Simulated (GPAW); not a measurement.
# BaCo2As2: which magnetic order is lowest, part 2 of 2

A self-consistent run ends on one state, which hangs on the start. Several orders of BaCo2As2 are started in GPAW and their energies compared.

GPAW 26.7.0; PBE; plane waves with GPAW's PAW setups, scalar-relativistic.

So far. Step 2 (Order 1, typed as ferro ++): After 14 cycles the largest moment stands at 0.538 μB.

### Step 3. Order 2, typed as antiferro q=(0,1/2,0) +-+-

Another pattern of signs weighs the neighbour shells otherwise.

The cell is doubled to 10 atoms to hold this order. Its mesh is chosen so that both cells sample the same points.

The input, order2.py:

```python
import json
import numpy as np
from ase import Atoms
from ase.parallel import paropen, parprint
from gpaw import GPAW

atoms = Atoms(['Ba', 'Ba', 'Co', 'Co', 'Co', 'Co', 'As', 'As', 'As', 'As'],
    cell=[[-2.00096784, 2.00096784, 6.19560563],
         [4.00193569, -4.00193569, 12.39121125],
         [2.00096784, 2.00096784, -6.19560563]],
    scaled_positions=[[0.0, 0.0, 0.0],
         [0.0, 0.5, 0.0],
         [0.75, 0.125, 0.5],
         [0.75, 0.625, 0.5],
         [0.25, 0.375, 0.5],
         [0.25, 0.875, 0.5],
         [0.65708188, 0.32854094, 0.0],
         [0.65708188, 0.82854094, 0.0],
         [0.34291812, 0.17145906, 0.0],
         [0.34291812, 0.67145906, 0.0]],
    pbc=True,
    magmoms=[0.0, 0.0, 2.0, -2.0, 2.0, -2.0, 0.0, 0.0, 0.0, 0.0])
atoms.calc = GPAW(mode={'name': 'pw', 'ecut': 550},
    xc='PBE',
    kpts={'size': (12, 6, 12), 'gamma': True},
    occupations={'name': 'fermi-dirac', 'width': 0.05},
    convergence={'density': 1e-05, 'energy': 1e-05},
    maxiter=200,
    symmetry={'tolerance': 1e-4},
    txt='order2.txt')
e = atoms.get_potential_energy(force_consistent=True)
res = {'free_energy': e, 'energy_sigma0': atoms.get_potential_energy(), 'fermi_energy': atoms.calc.get_fermi_level()}
res['moments'] = atoms.get_magnetic_moments().tolist()
res['total'] = atoms.get_magnetic_moment()
parprint('site moments (muB):', np.round(res['moments'], 3))
parprint(f"total moment: {res['total']:.3f} muB")
parprint(f'free energy: {e:.6f} eV')
atoms.calc.write('order2.gpw')
with paropen('results.json', 'w') as f:
    json.dump(res, f)
```

Command:

```sh
$ OMP_NUM_THREADS=1 mpirun -n 4 gpaw python order2.py > order2.log
```

Numbers of over 12 decimals in the logs are rounded to 6 here.

The log of the run:

```text
UserWarning: The angles between your unit-cell vectors are 145.8, 145.8 and 49.1 degrees.  Results may be wrong!  Please Niggli-reduce your unit-cell so that the angles are closer to 90 degrees:

  from ase.build import niggli_reduce
  niggli_reduce(atoms)

UserWarning: The angles between your unit-cell vectors are 145.8, 145.8 and 49.1 degrees.  Results may be wrong!  Please Niggli-reduce your unit-cell so that the angles are closer to 90 degrees:

  from ase.build import niggli_reduce
  niggli_reduce(atoms)

UserWarning: The angles between your unit-cell vectors are 145.8, 145.8 and 49.1 degrees.  Results may be wrong!  Please Niggli-reduce your unit-cell so that the angles are closer to 90 degrees:

  from ase.build import niggli_reduce
  niggli_reduce(atoms)

UserWarning: The angles between your unit-cell vectors are 145.8, 145.8 and 49.1 degrees.  Results may be wrong!  Please Niggli-reduce your unit-cell so that the angles are closer to 90 degrees:

  from ase.build import niggli_reduce
  niggli_reduce(atoms)

--- order2.txt ---
Input parameters:
  mode=PW(ecut=550),
  convergence={'density': 1e-05, 'energy': 1e-05},
  kpts=MonkhorstPack(size=(12, 6, 12), gamma=True),
  maxiter=200,
  occupations=Occupations(name='fermi-dirac', width=0.05),
  symmetry=Symmetry(tolerance=0.0001),
  xc=XC(name='PBE')

Diagonalizing LCAO Hamiltonian
Converting LCAO to pw mode

            As

            AsCo

        As       Co

            Ba

        AsCo
             Co

        Ba

Atoms  # Å, Bohr magnetons
|   | symbol |        x |         y |         z |    initial magnetic moments |
|---|--------|----------|-----------|-----------|-----------------------------|
| 0 |     Ba | 0.000000 |  0.000000 |  0.000000 | ( 0.0000,  0.0000,  0.0000) |
| 1 |     Ba | 2.000968 | -2.000968 |  6.195606 | ( 0.0000,  0.0000,  0.0000) |
| 2 |     Co | 0.000000 |  2.000968 |  3.097803 | ( 0.0000,  0.0000,  2.0000) |
| 3 |     Co | 2.000968 | -0.000000 |  9.293408 | ( 0.0000,  0.0000, -2.0000) |
| 4 |     Co | 2.000968 | -0.000000 |  3.097803 | ( 0.0000,  0.0000,  2.0000) |
| 5 |     Co | 4.001936 | -2.000968 |  9.293408 | ( 0.0000,  0.0000, -2.0000) |
| 6 |     As | 0.000000 | -0.000000 |  8.142040 | ( 0.0000,  0.0000,  0.0000) |
| 7 |     As | 2.000968 | -2.000968 | 14.337646 | ( 0.0000,  0.0000,  0.0000) |
| 8 |     As | 0.000000 | -0.000000 |  4.249171 | ( 0.0000,  0.0000,  0.0000) |
| 9 |     As | 2.000968 | -2.000968 | 10.444776 | ( 0.0000,  0.0000,  0.0000) |

Number of symmetries: 1

BZ-sampling:
  Number of BZ points: 864
  Number of IBZ points: 436

  Monkhorst-Pack size: [12, 6, 12]
  Monkhorst-Pack shift: [0.041667, 0.083333, 0.041667]

Plane wave coefficients: 5845
Cutoff: 550.0 eV

Spin-components: 2 (collinear spins)
Bands:           50
Projectors:      56
Spin-degeneracy: 1
Datatype:        complex128

Parallelization:
  kpt:    4
  domain: 1
  band:   1

Density:
  Valence electrons: 76.0
  Components: 2
  Grid points: [40 75 40]
  Charge: 0.0  # |e|

Potential:
  Grid points: [40 75 40]

[... setups left out ...]
Reference energy: -840178.419045  # eV

convergence criteria:
- Maximum integral of absolute [dens]ity change: 1e-05 electrons / valence electron
- Maximum [total energy] change in last 3 cyles: 1e-05 eV / valence electron
- Maximum integral of absolute [eigenst]ate change: 4e-08 eV^2 / valence electron
maximum number of iterations: 200

SCF iterations
|iter     |      energy | eigst |  dens |  magmom |
|---------|-------------|-------|-------|---------|
|iter:   1|  -63.120300 | +0.47 |       |  +0.0000|
|iter:   2|  -61.184226 | -0.60 | -0.77 |  -0.0000|
|iter:   3|  -60.585682 | -1.03 | -0.96 |  +0.0000|
|iter:   4|  -60.717737 | -1.54 | -1.14 |  +0.0000|
|iter:   5|  -60.972543 | -2.20 | -1.33 |  +0.0000|
|iter:   6|  -61.123028 | -1.96 | -1.57 |  -0.0000|
|iter:   7|  -61.962420 | -1.44 | -1.71 |  +0.0000|
|iter:   8|  -61.201249 | -1.37 | -1.22 |  +0.0000|
|iter:   9|  -61.213162 | -2.20 | -1.65 |  +0.0000|
|iter:  10|  -61.204502 | -2.63 | -1.80 |  -0.0000|
|iter:  11|  -61.209958 | -2.77 | -2.21 |  +0.0000|
|iter:  12|  -61.209629 | -3.32 | -2.47 |  -0.0000|
```

Hardware: 4 MPI ranks of Arm Neoverse V1, shared host.

The run was cut off at its time limit.

The skewed cell forces a large grid; a reduced cell would run far faster.

### Step 4. Start 3: no spin polarisation

A run without seeds gives the energy of the state without moments.

The input, nospin.py:

```python
import json
import numpy as np
from ase import Atoms
from ase.parallel import paropen, parprint
from gpaw import GPAW

atoms = Atoms(['Ba', 'Co', 'Co', 'As', 'As'],
    cell=[[-2.00096784, 2.00096784, 6.19560563],
         [2.00096784, -2.00096784, 6.19560563],
         [2.00096784, 2.00096784, -6.19560563]],
    scaled_positions=[[0.0, 0.0, 0.0],
         [0.75, 0.25, 0.5],
         [0.25, 0.75, 0.5],
         [0.65708188, 0.65708188, 0.0],
         [0.34291812, 0.34291812, 0.0]],
    pbc=True)
atoms.calc = GPAW(mode={'name': 'pw', 'ecut': 550},
    xc='PBE',
    kpts={'size': (12, 12, 12), 'gamma': True},
    occupations={'name': 'fermi-dirac', 'width': 0.05},
    convergence={'density': 1e-05, 'energy': 1e-05},
    maxiter=200,
    symmetry={'tolerance': 1e-4},
    txt='nospin.txt')
e = atoms.get_potential_energy(force_consistent=True)
res = {'free_energy': e, 'energy_sigma0': atoms.get_potential_energy(), 'fermi_energy': atoms.calc.get_fermi_level()}
parprint(f'free energy: {e:.6f} eV')
atoms.calc.write('nospin.gpw')
with paropen('results.json', 'w') as f:
    json.dump(res, f)
```

Command:

```sh
$ OMP_NUM_THREADS=1 mpirun -n 4 gpaw python nospin.py > nospin.log
```

The log of the run:

```text
UserWarning: The angles between your unit-cell vectors are 145.8, 145.8 and 49.1 degrees.  Results may be wrong!  Please Niggli-reduce your unit-cell so that the angles are closer to 90 degrees:

  from ase.build import niggli_reduce
  niggli_reduce(atoms)

[...]
|          0 |       -19.239 |     2.000 |
|        ... |               |           |
|         11 |         5.682 |     2.000 |
|         12 |         6.168 |     2.000 |
|         13 |         7.672 |     2.000 |
|         14 |         7.767 |     2.000 |
[...]
|         23 |        11.854 |     0.000 |
|         24 |        12.670 |     0.000 |
|         25 |        12.715 |     0.000 |
|         26 |        13.135 |     0.000 |

No gap
No difference between direct/indirect transitions

[key lines of the parts left out:]
Free energy:     -30.631455
Converged in 12 steps
dipole moment: (-25.320262, -25.320262, 3.468169)  # |e|*Ang
Fermi level: 8.938
```

This step gave:

```yaml
final_state: non-magnetic (no spin polarisation)
```

It lies 29.2 meV a seeded atom over the first start.

### Step 5. Ranking

These are free energies at a smearing of 0.05 eV, so its entropy term is in the differences. They are divided by the number of seeded atoms, so that cells of unlike size compare. Wavevectors q in the names are fractions of the reciprocal vectors of the first run's cell.

Orders:

```csv
start,final state,typed order kept,energy over the lowest (meV a seeded atom),largest site moment (μB),net moment (μB a primitive cell),mesh matched
ferro ++,ferromagnetic,yes,0,0.5375,1.114,yes
no spin polarisation,non-magnetic,-,29.19,0,0,yes
```

### Step 6. Summary of results

```
lower run                          : with moments
largest site moment                : 0.538 μB
next state                         : non-magnetic, 29.2 meV a seeded atom higher
energy gained by spin polarisation : 29.2 meV a seeded atom
```

In words: No opposed order could be compared. The parallel start holds moments up to 0.538 μB. Spin polarisation gains little. 1 start gave no converged result and is missing from the ranking; a lower order may hide there. No antiferromagnetic order was obtained, so the session says nothing on how the moments order.

[Logs and program files are shortened in this print: banners, set-up blocks, solver, clock and traceback lines can be left out without a mark of their own.]

[Logs are printed without paths, hosts, clocks, repeated set-up lines and the standing remarks that a program may print on its own settings, such as how far it seeks lower states.]

[Hosts, paths, dates, database ids (printed as entryN), source tags and the programs' standing remarks are cut or masked in the printed files.]

[Where a cell is said to come from a database of computed structures, the database is the Materials Project.]
